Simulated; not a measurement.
# V_Al (0) in a 80-atom cell of Al2O3 (R-3c), part 2 of 2

Wanted: the geometry of V_Al at charge 0 in Al2O3 (R-3c), and the states that it brings. We take a cell of 80 host atoms with 1 Al taken out.

Plane-wave PAW DFT, PBEsol; relaxation and single points of a defect supercell.

So far: The structure; Geometry, PBEsol.

## Step 3: Levels and charges at this geometry

Level of this step: plane-wave PAW DFT, PBEsol; single point of a neutral defect supercell on the structure relaxed with PBEsol.

Defect states can disperse in a cell of this size, so the energy is taken again at a 2×2×2 shifted mesh, on the relaxed structure. This run also reports how far each state near the gap is spread, and the spin density at the nuclei.

The sampling is now a 2×2×2 shifted mesh.

The input, q0_M1.point/input.yaml:

```yaml
crystal:
  checkpoint: "../q0_M1.relax.run"
  host: checkpoint
basis:
  ecutwfc: 420
  xc_grid: 2
hamiltonian:
  xc: pbesol
kpoints:
  mp_grid: { grid: [2, 2, 2], shift: [0.5, 0.5, 0.5] }
magnetization:
  spin_polarized: true
  initial_magnetization: 1
  spin_locking: { lock_magnetization: hard }
scf:
  occupations: { method: fermi_dirac, width: 0.01 }
  max_iter: 60
output:
  forces: true
  eigenvalues: true
  charged_corrections:
    epsilon: [3.3, 3.3, 3.26]
    static_epsilon: [9.72, 9.72, 11.81]
    defect_position: [0.426048, 0.426048, 0.426048]
  eigenstates: { localisation: true }
  populations: true
  efg: {}
  band_densities: [{ bands: [v1, v1] }, { bands: [c1, c1] }]
  write_density: true
  write_potential: true
  volumetric_format: npy
  elf: true
checkpoint:
  read: "../q0_M1.relax.run"
  write: "../q0_M1.point.run"
  compress: false
  write_wavefunctions: false
  write_every: 100000
```

On the command line:

```console
$ dft run input.yaml --threads 8 --pin off --max-ram 22609MiB --backend cpu --events-out ev --progress --plain --runs-dir out
```

Numbers of over 12 decimals in the logs are rounded to 6 here.

The program printed:

```text
[...]
crystal.checkpoint: the structure is that of <dir>, a `relax` run, at its step 9: its result, under pbesol at a charge of 0 e; 79 atoms read, 0 with a starting moment; crystal.structure_sha256 for this input is
[...]
Crystal: 79 atoms, lattice volume = 684.980 Å³
Basis set: ecut = 420 eV, 13367 PW (Γ), exchange–correlation on 144×144×144 points (8 copies of the dense FFT grid, shifted against one another)
Bands: 270, of which v1, the nominal top of the filled ones, is band 191 counted from 1 (190 counted from 0)
Symmetry: 1 space group operations
[...]
k-points: 4 of 8 (time reversal used)
[...]
Stability of the state it starts from, as read at its close in the collinear treatment: not read negative (Ritz values of 1 − χ₀K, real part plus size of imaginary part, from 1.0 to 1.3, by its mixing steps under no symmetry); [...]
Starting moments: Σ|m| = 1 μB on 79 of 79 sites; this step starts from the density that it was given
[...]
iter 1 solved again at ethr=2.09e-5 eV; its pass at ethr=3.10e-3 eV (dr2=7.95e-2 eV) is discarded
[...]
SCF iter  15: F=-43293.795216 eV  HF=-43293.795216 eV  |F-HF|=5.34e-9  |Δ(HF+E_count)|=   3.51e-9  Δρ=7.73e-7 (↑7.73e-7 ↓7.12e-7)  dr2=9.24e-9  dr2_m=1.64e-9  M=1.000 μB ∫|m|=2.818 μB  ethr=2.62e-11  ⟨swp⟩=7.0  Hψ=9191  notcnv=0
SCF 1 converged in 15 iterations: F = -43293.795216 eV  dr2 = 9.24e-9
[...]
SCF converged after 15 iterations
[...]
Magnetization: 1.0000 μB (191.0000 up, 190.0000 down)
Absolute magnetization: 2.8253 μB (∫|ρ↑−ρ↓|, with the PAW one-centre terms)
[...]
Per-site moments (μB) at R_I (Å): [(-0.000653155, 0.775155), (-4.194090984837466e-5, 0.765380), (2.0068657595741242e-5, 0.765330), [... 76 left out ...]
Free energy (F): -43293.795216 eV
[...]
Internal energy: -43293.792514 eV  (E = F + TS)
E sigma→0 (E₀):  -43293.793865 eV
Entropy (-TS):   -0.002702 eV (-0.034 meV/atom)
Fermi energy:    7.489684 (↑ 7.475761, ↓ 7.489706) eV
[...]
--- Forces (eV/Å), atoms counted from 1 ---
  atom   1  Al     0.03672738     0.01003579    -0.03393666
  atom   2  Al    -0.01139064     0.00306192     0.03125078
  [... 14 atoms left out ...]
  atom  17  O      0.04169229    -0.01168212     0.00721941
  [... 1 atom left out ...]
  atom  19  O     -0.00734687     0.03115304    -0.01708018
  [... 4 atoms left out ...]
  atom  24  O     -0.01248418    -0.02313360     0.01927690
  atom  25  O      0.01606580     0.01249719    -0.01976871
  [... 6 atoms left out ...]
  atom  32  Al     0.02585183    -0.03721326     0.02760518
  [... 13 atoms left out ...]
  atom  46  O     -0.02187730    -0.03074543     0.04405504
  [... 1 atom left out ...]
  atom  48  O      0.02952786     0.01217264    -0.02224092
  [... 3 atoms left out ...]
  atom  52  Al     0.00632479     0.02146077     0.04267339
  [... 9 atoms left out ...]
  atom  62  Al     0.00718613     0.01346740     0.00734457
  [... 17 atoms left out ...]
  max |Σ_I F_I| component: 1.10e-5 eV/Å
--- PAW observables at the nuclei: V_zz in 10²¹ V/m², potentials from the cell's mean, atoms counted from 1 ---
  atom   1  Al V_zz =    +0.322579   η = 0.2538   by run symmetry: allowed
            electrostatic potential = -1231.472527 V   contact ρ = 10036.679481 e/Å³   contact ρ_s (e/Å³): all electrons -0.037104, valence -0.037587
  [... 30 lines on atoms farther from the defect left out ...]
  atom  17  O  V_zz =    -2.459686   η = 0.8219   by run symmetry: allowed
[...]
atom  19  O  V_zz =    +8.958199   η = 0.4521   by run symmetry: allowed
[...]
atom  24  O  V_zz =    -1.583416   η = 0.2994   by run symmetry: allowed
[...]
atom  25  O  V_zz =    +8.963758   η = 0.4716   by run symmetry: allowed
[...]
atom  32  Al V_zz =    +0.642307   η = 0.9441   by run symmetry: allowed
[...]
atom  46  O  V_zz =    -1.607099   η = 0.3496   by run symmetry: allowed
[...]
atom  48  O  V_zz =    +7.735682   η = 0.5285   by run symmetry: allowed
[...]
atom  52  Al V_zz =    +0.647018   η = 0.7105   by run symmetry: allowed
[...]
atom  62  Al V_zz =    -0.684439   η = 0.7957   by run symmetry: allowed
[...]
--- Band table (eV; the first three rows and the last of 8) ---
[...]
[... further k-points left out ...]
--- Löwdin populations: 79 sites ---
  site symbol       q [e]    m [muB]
     0     Al      1.7356    -0.0045
     1     Al      1.7354    -0.0004
  [... 14 atoms left out ...]
    16      O      6.6844     0.2709
  [... 1 atom left out ...]
    18      O      6.5981     0.4569
  [... 4 atoms left out ...]
    23      O      6.7103    -0.1790
    24      O      6.5988    -0.4426
  [... 6 atoms left out ...]
    31     Al      1.7219    -0.0049
  [... 13 atoms left out ...]
    45      O      6.7123     0.1970
  [... 1 atom left out ...]
    47      O      6.6188     0.4110
  [... 3 atoms left out ...]
    51     Al      1.7225    -0.0123
  [... 9 atoms left out ...]
    61     Al      1.7214     0.0036
  [... 17 atoms left out ...]
  spilling = 0.008019 (of n_electrons = 381.000000)
--- Band densities, each state counted as filled ---
  window                                       electrons  max residual (eV)  cut levels
  bands: [v1, v1]                    1.000000 + 1.000000             2.1e-5           0
  bands: [c1, c1]                    1.000000 + 1.000000             2.0e-4           0
```

It took 2.3 min on 8 threads of Arm Neoverse V2, shared host; peak memory 6.4 GiB.

Under PBEsol at a 2×2×2 shifted mesh the largest force component on this structure is 0.08 eV/Å.

From eigenstates.tsv, first k-point; energies on the run's zero. The participation number counts the atoms that a state is spread over, of 79; bands count from 0.

```
spin  band  energy (eV)  occupation  participation  largest share on  share
down   184        6.994        1.00           37.4               O48   0.06
down   185        7.050        1.00           31.7                O8   0.08
down   186        7.096        1.00           31.8                O5   0.08
down   187        7.205        1.00           19.2               O24   0.17
down   188        7.312        1.00           19.8               O19   0.11
down   189        7.473        0.84            6.5               O46   0.28
down   190        7.539        0.01           10.7               O17   0.18
down   191        7.712        0.00            5.9               O19   0.28
down   192       13.691        0.00           77.7               O67   0.02
down   193       15.160        0.00           77.4               O26   0.02
down   194       16.169        0.00           66.2              Al71   0.02
  up   185        6.978        1.00           27.4                O5   0.13
  up   186        7.041        1.00           30.7                O9   0.09
  up   187        7.080        1.00           29.9               O17   0.10
  up   188        7.155        1.00           39.7                O8   0.07
  up   189        7.219        1.00           14.5               O46   0.22
  up   190        7.387        1.00            6.4               O24   0.35
  up   191        7.596        0.00            4.6               O25   0.42
  up   192       13.680        0.00           77.8               O36   0.02
  up   193       15.149        0.00           77.5               O47   0.02
  up   194       16.162        0.00           66.3              Al71   0.02
  up   195       16.375        0.00           57.8               O49   0.03
```

Löwdin populations of the atoms near the centre, and their excess over far atoms of the same element, which can also hold differences between inequivalent host sites (the log counts sites from 0):

| atom | distance from the centre (Å) | electrons | excess |
| --- | --- | --- | --- |
| O48 | 2.03 | 6.619 | -0.155 |
| O19 | 2.03 | 6.598 | -0.175 |
| O25 | 2.05 | 6.599 | -0.175 |
| O24 | 2.09 | 6.710 | -0.063 |
| O17 | 2.10 | 6.684 | -0.089 |
| O46 | 2.13 | 6.712 | -0.061 |
| Al1 | 2.51 | 1.736 | 0.001 |
| Al32 | 2.71 | 1.722 | -0.013 |

The largest moments in the atoms' spheres: O19 0.36, O25 -0.35, O48 0.33, O17 0.21, O46 0.15, O24 -0.14 μB.

Spin density in the ac plane at fractional y = 0.426, through the centre, with atoms of O and Al within 0.45 Å of it.

Ten even steps from '_' (-0.01 e/Å³) to '@' (0.30 e/Å³), each cell a mean:
```
__________________________________________________________
__________________________________________________________
__________________________________________________________
__________________________________________________________
__________________________________________________________
__________....____________________________________________
__________..----__________________________________________
____________::--....______________________________________
________________**@@--____________________________________
________________::**==..__________________________________
__________________......__________________________________
__________________________________________________________
__________________________________________________________
__________________________________________________________
__________________________________________________________
__________________________________________________________
__________________________________________________________
____________________________..____________________________
____________________________....__________________________
____________________________....__________________________
____________________________..::..________________________
________________________________..________________________
__________________________________________________________
__________________________________________________________
```
Columns run along a (10.3 Å), rows up along c (10.3 Å). Atoms in or near the plane, at fractional coordinates: O at (0.03, 0.22), O at (0.28, 0.12), Al at (0.42, 0.93), O at (0.03, 0.72), O at (0.26, 0.64), Al at (0.93, 0.43), O at (0.53, 0.21), O at (0.78, 0.12), Al at (0.93, 0.92), O at (0.53, 0.72), O at (0.78, 0.62).

Electrostatic potential energy in the ac plane at fractional y = 0.426, through the centre, with atoms of O and Al within 0.45 Å of it. With pseudopotentials it is smooth inside the atoms' cores, unlike the true potential.

Ten even steps from '_' (-23 eV) to '@' (15 eV), each cell a mean:
```
##@@@@@@@@@@%%%%%%++==++++==**%%@@@@@@@@@@%%%%##====++==++
++%%@@@@@@@@%%%%%%##==++##**==**%%@@@@@@%%%%%%##++==**##==
==**%%@@@@%%%%####%%**==++++==++%%@@@@%%%%########++==++++
==**%%@@@@%%##****##%%##++====++##%%@@%%##******####**====
**##%%@@@@%%##++++++##%%%%##**##%%%%@@%%##**====**%%%%##**
++%%%%@@@@%%##**++++**%%%%++==##%%@@@@@@%%##++==++##%%##--
__--##%%@@%%++--==**##%%%%--__..**%%@@@@%%##******##%%##..
____++%%%%%%++____==%%%%@@##::__::##%%%%%%==__..**%%%%%%++
##++**##%%%%%%--__..##@@@@@@%%**++####%%%%**..__..##@@@@@@
@@@@%%%%##%%%%%%**++%%@@@@@@@@@@%%%%%%%%%%%%**::..**@@@@@@
@@@@@@%%%%%%%%@@@@@@@@@@@@@@@@@@@@@@%%%%%%%%%%##****##%%@@
@@@@@@@@@@@@@@@@@@@@@@@@@@@@@@@@@@@@@@@@%%%%%%##++====**%%
##@@@@@@@@@@@@@@@@@@@@@@@@@@@@@@@@@@@@@@@@%%%%##====++====
++%%@@@@@@%%%%%%@@@@@@@@@@@@@@@@@@@@@@@@%%%%%%%%++==**##++
==**%%@@@@%%######%%@@@@@@@@@@@@@@@@@@%%%%########++==++++
==**%%@@@@%%##++++**%%@@@@@@@@@@@@@@@@%%##******####**====
**##%%@@@@%%##++====**%%@@@@@@@@@@@@@@@@##**==++**%%%%##**
++%%%%@@@@@@%%##++==++##%%%%##@@@@@@@@@@%%##++==++##%%##--
__--##%%@@@@%%********##%%++..--##%%@@@@%%##******##%%##..
____++%%%%@@##::__==##%%%%##..__::##%%%%%%==__..**%%%%%%++
##++**##%%%%%%--____++%%@@@@##====**##%%%%**..__..##@@@@@@
@@@@%%%%%%%%%%%%==..--%%@@@@@@@@%%%%%%%%%%%%**::..**@@@@@@
@@@@@@%%%%%%%%%%%%****##%%@@@@@@@@@@%%%%%%%%%%##**##%%%%@@
@@@@@@@@@@@@%%%%%%**====++##%%@@@@@@@@@@@@%%%%##++====**%%
```
Columns run along a (10.3 Å; values clipped at the 3rd and 97th percentile), rows up along c (10.3 Å). Atoms in or near the plane, at fractional coordinates: O at (0.03, 0.22), O at (0.28, 0.12), Al at (0.42, 0.93), O at (0.03, 0.72), O at (0.26, 0.64), Al at (0.93, 0.43), O at (0.53, 0.21), O at (0.78, 0.12), Al at (0.93, 0.92), O at (0.53, 0.72), O at (0.78, 0.62).

ELF in the ac plane at fractional y = 0.426, through the centre, with atoms of O and Al within 0.45 Å of it. It is the smooth field of the valence electrons, not physical close to the nuclei.

Ten even steps from '0' (0.01) to '9' (0.84), each cell a mean:
```
22101465310000121002554200001
23310378641000033202687530000
02210168863100012211489752000
11100025752122111110147742122
52000122221257731000112321367
96201477411379984101354212589
89621699972279898412799841489
99951599996138999822799984159
89972279998413799841489897215
35652137998510256631158999510
00111001366410001110013699620
10001210001100000001211145411
22101454100000000003654210001
23211478620000001002687530000
02211269851000000001489752000
11110136862000000000158741122
52000012331134310000112321367
96200245311378873001454212589
89721589962279998413799841489
99951489996238999832799984159
89972279899513899951489897215
35652136999730267741158999510
00110002589841012210013699620
10001221124531000001211145411
```
Columns run along a (10.3 Å), rows up along c (10.3 Å). Atoms in or near the plane, at fractional coordinates: O at (0.03, 0.22), O at (0.28, 0.12), Al at (0.42, 0.93), O at (0.03, 0.72), O at (0.26, 0.64), Al at (0.93, 0.43), O at (0.53, 0.21), O at (0.78, 0.12), Al at (0.93, 0.92), O at (0.53, 0.72), O at (0.78, 0.62).

## Step 4: Results

```
charge                                                                 : 0
total moment                                                           : 1.00 μB, locked in the input
energy over the lowest state of this charge, uncorrected               : 0.06 eV
energy gained in the first finished relaxation of this state as set up : 2.80 eV, from the randomly displaced start
largest displacement from the ideal sites                              : 0.20 Å
atoms nearest to the centre                                            : O 2.03, O 2.03, O 2.05, O 2.09, O 2.10, O 2.13 Å
states at the filling edge                                             : filled in part
largest moment in an atom's sphere                                     : 0.36 μB on O19; 1 other comes within a tenth of that
```

With three holes on this vacancy, spin 3/2 (3 μB) is the likely ground state, so this state at a lower moment may be an excited one. place-levels (PBEsol) holds charge 0 at 3 μB (lowest) and 1 μB (0.06 eV over the lowest), and puts (+1/0) at 0.00 eV (with band filling) and (0/−1) at 0.57 eV above the valence top, with a gap of 6.03 eV. At charge 0 the cell relaxes by 2.80 eV from its start (a figure that depends in part on that start) in its first finished relaxation; after the last one (PBEsol) atoms stand up to 0.20 Å from the ideal sites. Another run of this charge, with another spin or start, lies 0.06 eV lower under PBEsol at a 2×2×2 shifted mesh, a margin that sampling or further relaxation can turn. The energy fell by 2.801 eV from the randomly displaced start; against the sites as typed, O25 ends farthest off, by 0.20 Å, once the mean shift is taken out. Under PBEsol at a 2×2×2 shifted mesh, some levels at the filling edge are filled in part, under a smearing of 0.01 eV. Limits: PBEsol makes the gap too small and tends to spread out bound carriers.

[Logs are printed without paths, hosts, clocks, repeated set-up lines and the standing remarks that a program may print on its own settings, such as how far it seeks lower states.]

[Hosts, paths, dates, database ids (printed as entryN), source tags and the programs' standing remarks are cut or masked in the printed files.]

[A defect's name tells the site on which it was built; relaxed atoms can leave that site.]

[For some hosts the program warned that the k-mesh of the response run may be too coarse for force constants and the static dielectric constant; such warnings are not shown here.]
